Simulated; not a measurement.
# Magnetic state of EuZnGe from several starts, part 2 of 2

Does EuZnGe prefer parallel or opposed moments?

Plane-wave spin-polarised DFT; first run at PBE with U = 6 eV on Eu f; each input names its own settings.

So far, largest site moment (μB): step 2 (order 1, typed as ferro ++) 6.93; step 3 (run 2 (antiferro +−)) 6.94; step 4 (start 3: antiferro q=(0,1/2,0) +−+−) 6.93.

### 5. Start 4: antiferro q=(0,1/2,0) +−−+

Level of this step: PBE with U = 6 eV on Eu f; plane-wave spin-polarised DFT, collinear, PAW, self-consistent single point; PAW set soft_1.

A self-consistent run from these starting moments shows which magnetic state they lead to.

The cell is doubled to 12 atoms to hold this order.

The input, input.yaml:

```yaml
crystal:
  lattice:
    - [4.2801082499, 0.0, 0.0]
    - [-4.28010825, 7.4133649508, 0.0]
    - [0.0, 0.0, 8.66232078]
  atoms:
    - { symbol: Eu, position: [0.0, 0.0, 0.5], spin: 7.0 }
    - { symbol: Eu, position: [0.0, 0.5, 0.5], spin: -7.0 }
    - { symbol: Eu, position: [0.0, 0.0, 0.0], spin: -7.0 }
    - { symbol: Eu, position: [0.0, 0.5, 0.0], spin: 7.0 }
    - { symbol: Zn, position: [0.66666667, 0.166666665, 0.75] }
    - { symbol: Zn, position: [0.66666667, 0.666666665, 0.75] }
    - { symbol: Zn, position: [0.33333333, 0.333333335, 0.25] }
    - { symbol: Zn, position: [0.33333333, 0.833333335, 0.25] }
    - { symbol: Ge, position: [0.66666667, 0.166666665, 0.25] }
    - { symbol: Ge, position: [0.66666667, 0.666666665, 0.25] }
    - { symbol: Ge, position: [0.33333333, 0.333333335, 0.75] }
    - { symbol: Ge, position: [0.33333333, 0.833333335, 0.75] }
magnetization:
  spin_polarized: true
kpoints:
  mp_grid: { grid: [8, 4, 4] }
hamiltonian:
  xc: pbe
  hubbard:
    sites: [{ species: Eu, l: f, u_eff: 6.0 }]
    projectors: ortho-atomic
  pseudopotentials: { kind: paw, paw: { folder: soft_1 } }
scf:
  occupations: { method: fermi_dirac, width: 0.05 }
  lower_state_search: "off"
checkpoint:
  write: ground.run
  compress: false
  write_wavefunctions: false
  write_every: 100000
```

Run with:

```sh
> dft run input.yaml --threads 4 --pin off --max-ram 15360MiB --backend cpu --events-out ev --progress --plain --runs-dir out
```

Numbers of over 12 decimals in the logs are rounded to 6 here.

What it wrote:

```text
[...]
Crystal: 12 atoms, lattice volume = 274.855 Å³
Basis set: ecut = 420 eV, 5363 PW (Γ)
Bands: 120, of which v1, the nominal top of the filled ones, is band 86 counted from 1 (85 counted from 0)
Symmetry: 8 space group operations
[...]
k-points: 39 of 128
[...]
Starting moments: Σ|m| = 28 μB on 4 of 12 sites
[...]
Free energy (F): -65529.209821 eV
[...]
Internal energy: -65529.186663 eV  (E = F + TS)
E sigma→0 (E₀):  -65529.198242 eV
Entropy (-TS):   -0.023157 eV (-1.930 meV/atom)
Fermi energy:    10.606618 eV
[...]
Occupation matrices written to <dir>
[key lines of the parts left out:]
SCF converged after 19 iterations
Magnetization: 0.0000 μB (86.0000 up, 86.0000 down)
```

Wall time 20 s (4 threads of Intel Xeon 6975P-C (Granite Rapids), shared host); peak memory 2.5 GiB; 79 s of CPU time.

The run ends antiferromagnetic, with moments up to 6.93 μB, 1.60 meV an atom above the first run in free energy.

### 6. Start 5: antiferro q=(0,0,1/2) +−+−

A self-consistent run from these starting moments shows which magnetic state they lead to.

This order needs a doubled cell of 12 atoms.

This run holds the same structure in another cell (b 8.560 → 4.280 Å, c 8.662 → 17.325 Å).

input.yaml, the sections that differ from step 5:

```yaml
crystal:
  lattice:
    - [4.2801082499, 0.0, 0.0]
    - [-2.140054125, 3.7066824754, 0.0]
    - [0.0, 0.0, 17.32464156]
  atoms:
    - { symbol: Eu, position: [0.0, 0.0, 0.25], spin: 7.0 }
    - { symbol: Eu, position: [0.0, 0.0, 0.75], spin: -7.0 }
    - { symbol: Eu, position: [0.0, 0.0, 0.0], spin: 7.0 }
    - { symbol: Eu, position: [0.0, 0.0, 0.5], spin: -7.0 }
    - { symbol: Zn, position: [0.66666667, 0.33333333, 0.375] }
    - { symbol: Zn, position: [0.66666667, 0.33333333, 0.875] }
    - { symbol: Zn, position: [0.33333333, 0.66666667, 0.125] }
    - { symbol: Zn, position: [0.33333333, 0.66666667, 0.625] }
    - { symbol: Ge, position: [0.66666667, 0.33333333, 0.125] }
    - { symbol: Ge, position: [0.66666667, 0.33333333, 0.625] }
    - { symbol: Ge, position: [0.33333333, 0.66666667, 0.375] }
    - { symbol: Ge, position: [0.33333333, 0.66666667, 0.875] }
kpoints:
  mp_grid: { grid: [8, 8, 2] }
# magnetization, hamiltonian, scf, checkpoint: as in step 5
```

What it wrote:

```text
[...]
Crystal: 12 atoms, lattice volume = 274.855 Å³
Basis set: ecut = 420 eV, 5367 PW (Γ)
Bands: 120, of which v1, the nominal top of the filled ones, is band 86 counted from 1 (85 counted from 0)
Symmetry: 12 space group operations
[...]
k-points: 20 of 128 (time reversal used)
[...]
Starting moments: Σ|m| = 28 μB on 4 of 12 sites
[...]
Free energy (F): -65529.225215 eV
[...]
Internal energy: -65529.198470 eV  (E = F + TS)
E sigma→0 (E₀):  -65529.211842 eV
Entropy (-TS):   -0.026745 eV (-2.229 meV/atom)
Fermi energy:    10.582507 eV
[...]
Occupation matrices written to <dir>
[key lines of the parts left out:]
SCF converged after 19 iterations
Magnetization: 0.0000 μB (86.0000 up, 86.0000 down)
```

Run time: 18 s. Hardware: 4 threads; peak memory 1.6 GiB.

The run ends antiferromagnetic, with moments up to 6.94 μB, 0.318 meV an atom above the first run in free energy.

### 7. The states side by side

Lowest of the starts tried; no proof of the ground state. Ranking, by row:

```csv
typed order,final state,order kept,energy over the lowest (meV an atom),energy (meV a magnetic atom),largest moment (μB),net moment (μB a cell),atoms
ferro ++,ferromagnetic,yes,0,0,6.926,14.1,6
"antiferro q=(0,0,1/2) +-+-",antiferromagnetic,yes,0.318,0.955,6.935,0,12
"antiferro q=(0,1/2,0) +-+-",antiferromagnetic,yes,0.978,2.933,6.934,0,12
antiferro +-,antiferromagnetic,yes,1.062,3.186,6.937,0,6
"antiferro q=(0,1/2,0) +--+",antiferromagnetic,yes,1.601,4.804,6.929,0,12
```

### 8. Against a Heisenberg model

Couplings from a run on the lowest state (constrained moments), the nearest shells, then any above a tenth of the largest J:

```csv
pair,distance (Å),mean J (meV),range within the shell (meV)
Eu–Eu,4.28,0.359,0
Eu–Eu,4.33,0.481,0
Eu–Eu,6.09,-0.0821,0
Eu–Eu,7.41,-0.0386,0
Eu–Eu,8.56,0.0429,0
Eu–Eu,8.59,0.101,0
Eu–Eu,8.66,0.0282,0
Eu–Eu,9.59,0.0148,0
```

With E = −Σ J e·e over ordered pairs, summed pair by pair out to 11.32 Å, the orders cost (meV a magnetic atom):

```csv
typed order,self-consistent,from the couplings
ferro ++,0.0,0.0
"antiferro q=(0,0,1/2) +-+-",1.0,1.2
"antiferro q=(0,1/2,0) +-+-",2.9,2.9
antiferro +-,3.2,2.7
"antiferro q=(0,1/2,0) +--+",4.8,5.0
```

### 9. What came out

```
lowest state found                : ferromagnetic (typed ferro ++)
largest site moment in that state : 6.93 μB
net moment a cell in that state   : 14.1 μB
next state                        : antiferromagnetic, 0.955 meV a magnetic atom higher
```

Of the runs that finished, the ferromagnetic state from the start «ferro ++» lies lowest, with moments up to 6.93 μB, 0.96 meV a magnetic atom below the next, an antiferromagnetic state. The two lowest states lie so close that the mesh, the functional or spin–orbit coupling could swap them. The moments on Eu change by no more than 1 % between the orders, so they keep their size. The couplings rank the orders otherwise than the self-consistent runs; why was not tested. These are free energies at a smearing of 0.05 eV; extrapolated to zero width the step to the next state is 0.615 meV a magnetic atom.

What this leaves open: Only free energies at a smearing of 0.05 eV are compared; with states at the Fermi level the differences shift at zero width. Only 5 distinct collinear end states were compared; further patterns, canted and longer-period orders are not in the ranking. The cell is a computed entry of a database, at its computed volume; whether it is the phase that this substance takes at low temperature was not checked, so the results belong to this structure alone. The program's own search for lower states was off in the run that this rests on. The 4f shell is half filled, so it carries no orbital moment to first order.

[Logs and program files are shortened in this print: banners, set-up blocks, solver, clock and traceback lines can be left out without a mark of their own.]

[Logs are printed without paths, hosts, clocks, repeated set-up lines and the standing remarks that a program may print on its own settings, such as how far it seeks lower states.]

[Hosts, paths, dates, database ids (printed as entryN), source tags and the programs' standing remarks are cut or masked in the printed files.]

[Where a cell is said to come from a database of computed structures, the database is the Materials Project.]
